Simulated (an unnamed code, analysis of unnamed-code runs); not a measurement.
## AlH3 (R-3c):Al_H (+1), core-level shifts

Aim: core-level binding energies of the atoms next to Al_H in AlH3 (R-3c), against far atoms. Model: a cell of 64 host atoms with 1 H taken out and 1 Al put in, relaxed beforehand.

Program: the unnamed code. Level of theory: plane-wave PAW DFT, r2SCAN; single point of a charged defect supercell with a full core hole on one atom; PAW set soft_1. Results are calculated unless marked as measured.

**1. Set-up**

The cell holds 64 atoms: 17 Al and 47 H. Its edges and angles: a = 9.361 Å, b = 9.361 Å, c = 9.361 Å, α = 56.5°, β = 56.5°, γ = 56.5°. It derives from AlH3 (space group R-3c). Nearest the centre at fractional (0.375, 0.561, 0.689): Al28 at 1.55 Å, Al25 at 1.62 Å, Al58 at 1.75 Å, H29 at 2.34 Å, H23 at 2.37 Å, H13 at 2.37 Å, H27 at 2.39 Å, H43 at 2.42 Å. The cell carries charge +1.

The cell's shortest repeat is 8.9 Å.

**2. A core hole on one atom**

The cell is charged (+1), so each hole is a run of its own, at one more unit of charge.

core.qp1_M1.Al_a/input.yaml reads:

```yaml
crystal:
  lattice:
    - [4.43078852, 2.55811698, 7.83939977]
    - [-4.43078852, 2.55811698, 7.83939977]
    - [0.0, -5.11623385, 7.8393998]
  atoms:
    - { symbol: Al, position: [0.25467917686, 0.24665156085, 0.26039584662] }
    - { symbol: Al, position: [0.00107783202, -0.00454216555, -0.00185481968] }
    - { symbol: H, position: [0.19608016724, 0.38006594046, 0.04917415171] }
    - { symbol: H, position: [0.37695542254, 0.06418065325, 0.18483972047] }
    - { symbol: H, position: [0.4419767292, 0.31032356581, 0.12421587077] }
    - { symbol: H, position: [0.12327114473, 0.44809518265, 0.30024698175] }
    - { symbol: H, position: [0.30762568191, 0.11959870853, 0.45091883811] }
    - { symbol: H, position: [0.06379715923, 0.19383632965, 0.36807616893] }
    - { symbol: Al, position: [0.24257849754, 0.23712245595, 0.73323866569] }
    - { symbol: Al, position: [0.00241769087, 0.00172897279, 0.49818125133] }
    - { symbol: H, position: [0.19832401245, 0.38030161161, 0.54097622086] }
    - { symbol: H, position: [0.37769642533, 0.04049086882, 0.69830760674] }
    - { symbol: H, position: [0.43207317307, 0.31170808329, 0.6343011664] }
    - { symbol: H, position: [0.13363089895, 0.43748651319, 0.81138952213] }
    - { symbol: H, position: [0.31177007209, 0.1506695941, 0.92969522835] }
    - { symbol: H, position: [0.04921418423, 0.19738886315, 0.87287739759] }
    - { symbol: Al, position: [0.24707944949, 0.75324900554, 0.24932104135] }
    - { symbol: Al, position: [-0.03112194972, 0.51784500603, 0.01070626534] }
    - { symbol: H, position: [0.19379911185, 0.8815656387, 0.05391860431] }
    - { symbol: H, position: [0.37340647926, 0.55961957318, 0.19554800844] }
    - { symbol: H, position: [0.44537633662, 0.80160568817, 0.12630289516] }
    - { symbol: H, position: [0.12719817618, 0.94551880985, 0.30501146241] }
    - { symbol: H, position: [0.30597757806, 0.63074075472, 0.44348488005] }
    - { symbol: H, position: [0.05494673245, 0.69869818793, 0.37277223466] }
    - { symbol: Al, position: [0.25830269811, 0.73981283729, 0.7482060286] }
    - { symbol: Al, position: [-0.00270551931, 0.51093545573, 0.49179834484] }
    - { symbol: H, position: [0.19417718654, 0.86990913516, 0.558672137] }
    - { symbol: Al, position: [0.34415969519, 0.37725541131, 0.8263580064] }
    - { symbol: H, position: [0.45109306855, 0.79864464337, 0.61764275768] }
    - { symbol: H, position: [0.12932413455, 0.9355636969, 0.80758455469] }
    - { symbol: H, position: [0.30604071678, 0.6263239545, 0.94693490251] }
    - { symbol: H, position: [0.05553519266, 0.68753595872, 0.8819630943] }
    - { symbol: Al, position: [0.74840078811, 0.24888488654, 0.25105975903] }
    - { symbol: Al, position: [0.50451614536, -0.01452932784, 0.00813738843] }
    - { symbol: H, position: [0.69160047665, 0.37663846943, 0.05847161938] }
    - { symbol: H, position: [0.87712068847, 0.06232371064, 0.1843695195] }
    - { symbol: H, position: [0.94135731121, 0.31431105583, 0.12284271508] }
    - { symbol: H, position: [0.62345789585, 0.44584468827, 0.3065173383] }
    - { symbol: H, position: [0.80995284052, 0.13053825104, 0.43871327968] }
    - { symbol: H, position: [0.5548108657, 0.19172911407, 0.37960830933] }
    - { symbol: Al, position: [0.76341708919, 0.25957518045, 0.73849375141] }
    - { symbol: Al, position: [0.50599995592, -0.00599220432, 0.4962664706] }
    - { symbol: H, position: [0.69067779566, 0.38255795241, 0.55522996118] }
    - { symbol: H, position: [0.87544737006, 0.06713854667, 0.68589928135] }
    - { symbol: H, position: [0.95287070825, 0.31278906985, 0.616641365] }
    - { symbol: H, position: [0.62422109128, 0.44422596172, 0.80784973248] }
    - { symbol: H, position: [0.80759091789, 0.12452000771, 0.93757894279] }
    - { symbol: H, position: [0.5484709469, 0.20693728312, 0.86957908865] }
    - { symbol: Al, position: [0.75068481826, 0.7585727599, 0.24782442261] }
    - { symbol: Al, position: [0.49972614877, 0.50507866049, 0.00135972887] }
    - { symbol: H, position: [0.69964898733, 0.88053502448, 0.05058260774] }
    - { symbol: H, position: [0.86318170263, 0.55975312061, 0.20472379142] }
    - { symbol: H, position: [0.9474079019, 0.80276266678, 0.12401697239] }
    - { symbol: H, position: [0.62808463514, 0.95264249032, 0.29705352545] }
    - { symbol: H, position: [0.80167505841, 0.63050852001, 0.44302327352] }
    - { symbol: H, position: [0.54992205756, 0.71646664992, 0.36700258224] }
    - { symbol: Al_a, position: [0.74758499229, 0.75589670535, 0.74443143426] }
    - { symbol: Al, position: [0.50578234651, 0.52320865091, 0.48122008387] }
    - { symbol: H, position: [0.69493782148, 0.87843867796, 0.55226852756] }
    - { symbol: H, position: [0.87999669065, 0.56109114053, 0.68856383503] }
    - { symbol: H, position: [0.93811550687, 0.8125885697, 0.62981488089] }
    - { symbol: H, position: [0.61911216729, 0.95171096891, 0.80625471335] }
    - { symbol: H, position: [0.78922881141, 0.63522651543, 0.94598129631] }
    - { symbol: H, position: [0.55640166983, 0.698413962, 0.86852616662] }
total_charge: 2
basis:
  ecutwfc: 500
  xc_grid: 2
hamiltonian:
  xc: r2scan
  pseudopotentials: { kind: paw, core_hole: { Al_a: "2p" }, paw: { folder: soft_1 } }
kpoints:
  mp_grid: { grid: [1, 1, 1] }
magnetization:
  spin_polarized: true
  initial_magnetization: 1
  spin_locking: { lock_magnetization: hard }
scf:
  occupations: { method: fermi_dirac, width: 0.01 }
  max_iter: 80
output: {}
```

Launch:

```sh
> dft run input.yaml --threads 4 --pin off --max-ram 7536MiB --backend cpu --events-out ev --progress --plain --runs-dir out
```

Numbers of over 12 decimals in the logs are rounded to 6 here.

Output:

```text
[... repeated set-up lines and file paths are left out, and long positions are rounded to six places ...]
Warning: This run holds its total moment fixed (magnetization.spin_locking.lock_magnetization: hard) and mixes its density by anderson or broyden (scf.mixing.algorithm, typed or taken by auto). [...]
Engine: dft, aarch64-unknown-linux-gnu
Pseudopotentials: kind: paw
Pseudopotential: Al, paw, valence charge 3, recommended cutoff 500 eV (meta_gga), soft_1/Al.paw
Pseudopotential: H, paw, valence charge 1, recommended cutoff 500 eV (meta_gga), soft_1/H.paw
Pseudopotential: Al_a, paw, valence charge 4, recommended cutoff 500 eV (meta_gga), soft_1/Al.paw, 2p core hole on 1 atom (core spin parallel to the valence's): core energy change +89.623614 eV an atom, in the total energy; [...]
Several datasets of one element share the cell: Al, Al_a
Functional definition: r2SCAN
  parameter k0 = 0.174
  parameter k1 = 0.065
  parameter a1 = 4.9479
  exchange = r2scan_x(k0 = k0, k1 = k1, a1 = a1)
  correlation = r2scan_c
Crystal: 64 atoms, lattice volume = 533.133 Å³
Basis set: ecut = 500 eV, 13517 PW (Γ), exchange–correlation on 144×144×144 points (8 copies of the dense FFT grid, shifted against one another)
Bands: 113, of which v1, the nominal top of the filled ones, is band 49 counted from 1 (48 counted from 0)
Symmetry: 1 space group operations
Space group: P1 (ITA 1), of the structure as read, at distance tolerance 8.1e-5 Å
Magnetic group: BNS 1.1 (UNI 1), of the structure as read, at distance tolerance 8.1e-5 Å
k-points: 1
Non-local potential: Al, projectors of the file, l = 0: 2, l = 1: 2, l = 2: 1
Non-local potential: H, projectors of the file, l = 0: 2, l = 1: 1
Non-local potential: Al_a, projectors of the file, l = 0: 2, l = 1: 2, l = 2: 1
PAW form: soft (Blöchl's): semilocal exchange-correlation on the pseudo side does not see the compensation charge
PAW frozen core: Al, regenerated for the run's functional (the file was generated under x = pbe(κ = 0.804, μ = 0.219515), c = pbe(β = 0.066725))
PAW frozen core: Al_a, regenerated for the run's functional (the file was generated under x = pbe(κ = 0.804, μ = 0.219515), c = pbe(β = 0.066725))
PAW one-centre angular grid: Al, 302 points (default); XC on 160 Gauss nodes
PAW one-centre angular grid: H, 302 points (default); XC on 160 Gauss nodes
PAW one-centre angular grid: Al_a, 302 points (default); XC on its mesh's 2487 points in the sphere
Initial density: superposition of atomic densities (chi_scale 0.1, normalization cell, long waves kept (reshape's long-wave potential 0.04 eV rms))
Starting moments: Σ|m| = 1 μB on 64 of 64 sites
Initial wavefunctions: pseudopotential atomic-orbital guess
Functional: x = r2scan, c = r2scan; τ floored in thin density (d = 2e-4 eV/Å³)
SCF iter   1: F=—  HF=-9874.194000 eV  |F-HF|=—  |Δ(HF+E_count)|=         —  Δρ=4.60e-2 (↑4.42e-2 ↓4.60e-2)  dr2=3.32e1  dr2_τ=7.26e-2  dr2_m=1.26e-2  M=1.000 μB ∫|m|=1.010 μB  β_m=1.20  ethr=3.10e-3  ⟨swp⟩=6.0  Hψ=1124  notcnv=0  defer=56
preconditioner: auto → Resta (q_TF=auto, 2.054 Å⁻¹)  ε∞=2.6  [insulator: Δε(μ)=1.179 eV  Ē_g=12.385 eV  σ=0.010 eV  W_gap=1.00  n_scr=70 (ndim 8)  ℏωp=15.8 eV  f_vac=0.000  D(μ)=0.00/eV (n_scr^D=0)  ε∞_Penn≈2.6]
spin=Collinear: Resta preconditioning applied to the charge; magnetization (m = ρ↑ − ρ↓) channel mixes plain (no charge-response kernel on spin).
SCF iter   2: F=—  HF=-9871.638350 eV  |F-HF|=—  |Δ(HF+E_count)|=    2.56e0  Δρ=3.23e-2 (↑3.19e-2 ↓3.23e-2)  dr2=1.71e1  dr2_τ=8.10e-2  dr2_m=5.69e-4  M=1.000 μB ∫|m|=1.158 μB  β_m=1.20  ethr=3.10e-3  ⟨swp⟩=2.5  Hψ=321  notcnv=0  defer=116  κ⁻¹=1.0e0(r=1)
SCF iter   3: F=—  HF=-9869.735080 eV  |F-HF|=—  |Δ(HF+E_count)|=    1.90e0  Δρ=4.18e-3 (↑3.73e-3 ↓4.18e-3)  dr2=2.24e-1  dr2_τ=3.75e-3  dr2_m=1.14e-3  M=1.000 μB ∫|m|=1.353 μB  β_m=1.20  ethr=3.10e-3  ⟨swp⟩=2.0  Hψ=220  notcnv=0  defer=116  κ⁻¹=3.3e-3(r=2)
SCF iter   4: F=—  HF=-9869.802287 eV  |F-HF|=—  |Δ(HF+E_count)|=   6.72e-2  Δρ=2.67e-3 (↑2.67e-3 ↓2.62e-3)  dr2=9.30e-2  dr2_τ=1.81e-3  dr2_m=4.06e-5  M=1.000 μB ∫|m|=1.268 μB  β_m=1.20  ethr=2.30e-4  ⟨swp⟩=2.0  Hψ=273  notcnv=0  defer=116  κ⁻¹=1.4e-3(r=3)
SCF iter   5: F=—  HF=-9869.855040 eV  |F-HF|=—  |Δ(HF+E_count)|=   5.28e-2  Δρ=8.43e-4 (↑8.43e-4 ↓8.00e-4)  dr2=9.03e-3  dr2_τ=1.61e-4  dr2_m=7.06e-5  M=1.000 μB ∫|m|=1.245 μB  β_m=1.20  ethr=9.59e-5  ⟨swp⟩=2.0  Hψ=188  notcnv=0  defer=116  κ⁻¹=7.4e-5(r=4)
SCF iter   6: F=—  HF=-9869.857746 eV  |F-HF|=—  |Δ(HF+E_count)|=   2.71e-3  Δρ=3.92e-4 (↑3.83e-4 ↓3.92e-4)  dr2=2.00e-3  dr2_τ=4.08e-5  dr2_m=2.55e-5  M=1.000 μB ∫|m|=1.270 μB  β_m=1.20  ethr=9.31e-6  ⟨swp⟩=2.5  Hψ=204  notcnv=0  defer=116  κ⁻¹=5.0e-5(r=5)
SCF iter   7: F=—  HF=-9869.859318 eV  |F-HF|=—  |Δ(HF+E_count)|=   1.57e-3  Δρ=8.62e-5 (↑8.62e-5 ↓7.49e-5)  dr2=1.09e-4  dr2_τ=9.25e-7  dr2_m=5.75e-6  M=1.000 μB ∫|m|=1.266 μB  β_m=1.20  ethr=2.06e-6  ⟨swp⟩=2.0  Hψ=204  notcnv=0  defer=116  κ⁻¹=6.3e-6(r=6)
SCF iter   8: F=—  HF=-9869.859394 eV  |F-HF|=—  |Δ(HF+E_count)|=   7.53e-5  Δρ=5.58e-5 (↑5.24e-5 ↓5.58e-5)  dr2=4.71e-5  dr2_τ=5.13e-7  dr2_m=2.14e-7  M=1.000 μB ∫|m|=1.260 μB  β_m=1.20  ethr=1.13e-7  ⟨swp⟩=2.0  Hψ=207  notcnv=0  defer=116  κ⁻¹=7.7e-7(r=7)
SCF iter   9: F=—  HF=-9869.859520 eV  |F-HF|=—  |Δ(HF+E_count)|=   1.26e-4  Δρ=2.05e-5 (↑1.65e-5 ↓2.05e-5)  dr2=4.62e-6  dr2_τ=4.26e-8  dr2_m=3.64e-7  M=1.000 μB ∫|m|=1.259 μB  β_m=1.20  ethr=4.86e-8  ⟨swp⟩=2.5  Hψ=251  notcnv=0  defer=116  κ⁻¹=1.4e-7(r=8)
SCF iter  10: F=—  HF=-9869.859524 eV  |F-HF|=—  |Δ(HF+E_count)|=   3.83e-6  Δρ=7.42e-6 (↑7.42e-6 ↓7.00e-6)  dr2=9.07e-7  dr2_τ=9.02e-9  dr2_m=9.96e-9  M=1.000 μB ∫|m|=1.260 μB  β_m=1.20  ethr=4.76e-9  ⟨swp⟩=2.0  Hψ=207  notcnv=0  defer=116  κ⁻¹=3.1e-8(r=8)
SCF iter  11: F=—  HF=-9869.859524 eV  |F-HF|=—  |Δ(HF+E_count)|=   3.94e-7  Δρ=2.80e-6 (↑2.80e-6 ↓2.79e-6)  dr2=1.31e-7  dr2_τ=1.43e-9  dr2_m=2.72e-9  M=1.000 μB ∫|m|=1.260 μB  β_m=1.20  ethr=9.36e-10  ⟨swp⟩=2.0  Hψ=206  notcnv=0  defer=116  κ⁻¹=1.4e-6(r=8)
SCF iter  12: F=—  HF=-9869.859524 eV  |F-HF|=—  |Δ(HF+E_count)|=   8.87e-8  Δρ=9.79e-7 (↑9.79e-7 ↓9.49e-7)  dr2=1.27e-8  dr2_τ=1.61e-10  dr2_m=8.16e-10  M=1.000 μB ∫|m|=1.260 μB  β_m=1.20  ethr=1.03e-10  ⟨swp⟩=2.0  Hψ=331  notcnv=0  κ⁻¹=1.6e-7(r=8)
SCF iter  13: F=-9869.859524 eV  HF=-9869.859524 eV  |F-HF|=3.68e-9  |Δ(HF+E_count)|=   1.43e-8  Δρ=5.52e-7 (↑5.28e-7 ↓5.52e-7)  dr2=4.42e-9  dr2_τ=5.69e-11  dr2_m=8.67e-11  M=1.000 μB ∫|m|=1.260 μB  ethr=1.31e-11  ⟨swp⟩=2.5  Hψ=332  notcnv=0
SCF 1 converged in 13 iterations: F = -9869.859524 eV  dr2 = 4.42e-9
  greatest PAW one-centre occupation: 0.651 electrons in one spin orbital (limit 2), on the Al atom at site 56 (counted from 0), in its partial waves of l = 0
this state was not tested for a lower state beside it, because the mixer in use, unlike msr1, does not test its closes by its own steps (another_mixer; see scf.mixing.algorithm and scf.lower_state_search)
SCF converged after 13 iterations
Magnetization: 1.0000 μB (49.0000 up, 48.0000 down)
Absolute magnetization: 1.2608 μB (∫|ρ↑−ρ↓|, with the PAW one-centre terms)
Spin contamination: 0.0046 ħ² per cell (⟨S²⟩ above its minimum at these occupations)
Per-site moments (μB) at R_I (Å): [(0.001366, 0.693276), (0.00875738, 0.701898), (-0.000280905, 0.726453), [... 61 left out ...]
Free energy (F): -9869.859524 eV
Harris-Foulkes:  -9869.859524 eV  (|F-HF|=3.68e-9)
Internal energy: -9869.859524 eV  (E = F + TS)
E sigma→0 (E₀):  -9869.859524 eV
Fermi energy:    3.728751 (↑ 4.262283, ↓ 3.172089) eV
--- Per-component energies (eV) ---
  E_band       = -198.089309
  E_kinetic    = 1067.750121
  E_local      = -654.323180  (includes V_loc(G=0)·N_el)
  E_nonlocal   = 181.438951
  E_hartree    = 194.243694
  E_xc         = -1025.612192
  E_vxc        = -1132.892678  (∫ρ·V_xc dr)
  E_paw        = -8073.377426  (= ΣΔE_a)
  E_vpaw       = -95.033376  (= ΣTr[D̂ρ^β])
  E_aug_tail   = -0.004118  (compensation charges beyond the density's cutoff)
  E_vtau       = 46.487361  (kinetic-family band-sum trace: ∫τ·v_τ [+ j·A + Jᵃ·Aᵃ] dr)
  E_ewald      = -1648.637259
  E_core_change = 88.661884  (= ΣΔE_core)
  E_smearing   = -0.000000  (= −TS)
  E_closure    = 0.000000  (closes the sum)
  E_deformation_potential = 21.394742  (in the stress; not in F)
  Σ components = -9869.859524   (vs F -9869.859524, Δ=0.00e0)
```

It took 15 s on 4 threads of Arm Neoverse V1, shared host; peak memory 1.1 GiB.

In the SCF lines HF is the Harris–Foulkes energy and dr2 the Hartree energy of the density residual, in eV; the loop may stop once dr2 is under the threshold and the program's other checks hold. Hψ counts applications of the Hamiltonian.

**3. The other atoms**

The same input with the label on another atom. Differences of total energies between atoms of one element are shifts of the binding energy; the hole's own image term cancels, but its interaction with the images of the charged defect depends on where it sits, and is left in.

```csv
atom,shell,distance (Å),shift from the farthest atom (eV),time
Al28,2p,1.55,+0.21,16 s
Al25,2p,1.62,-0.33,16 s
Al58,2p,1.75,-0.22,16 s
Al41,2p,3.24,-0.05,16 s
Al18,2p,3.38,+0.04,16 s
Al57,2p,4.89,+0.00,15 s
```

**4. What came out**

| Item | Value |
| --- | --- |
| shift of Al 2p on Al25, 1.6 Å from the centre | -0.33 eV |
| shift of Al 2p on Al58, 1.7 Å from the centre | -0.22 eV |
| shift of Al 2p on Al28, 1.5 Å from the centre | +0.21 eV |
| shift of Al 2p on Al41, 3.2 Å from the centre | -0.05 eV |

The largest shift is -0.33 eV, on Al25: the images of the charged defect can move it by tenths of an eV, so its size isn't settled. Total-energy differences hold the final-state screening. The far atom is only some ångströms off, so it stands for the bulk roughly; holes see their images. Limits: sampling at the zone centre alone can move energies of charged and open-shell states by tenths of an eV or more in cells of this size; the images are only 8.9 Å apart; r2SCAN makes the gap too small and tends to spread out bound carriers.

[Logs are printed without paths, hosts, clocks, repeated set-up lines and the standing remarks that a program may print on its own settings, such as how far it seeks lower states.]

[Hosts, paths, dates, database ids (printed as entryN), source tags and the programs' standing remarks are cut or masked in the printed files.]

[For some hosts the program warned that the k-mesh of the response run may be too coarse for force constants and the static dielectric constant; such warnings are not shown here.]
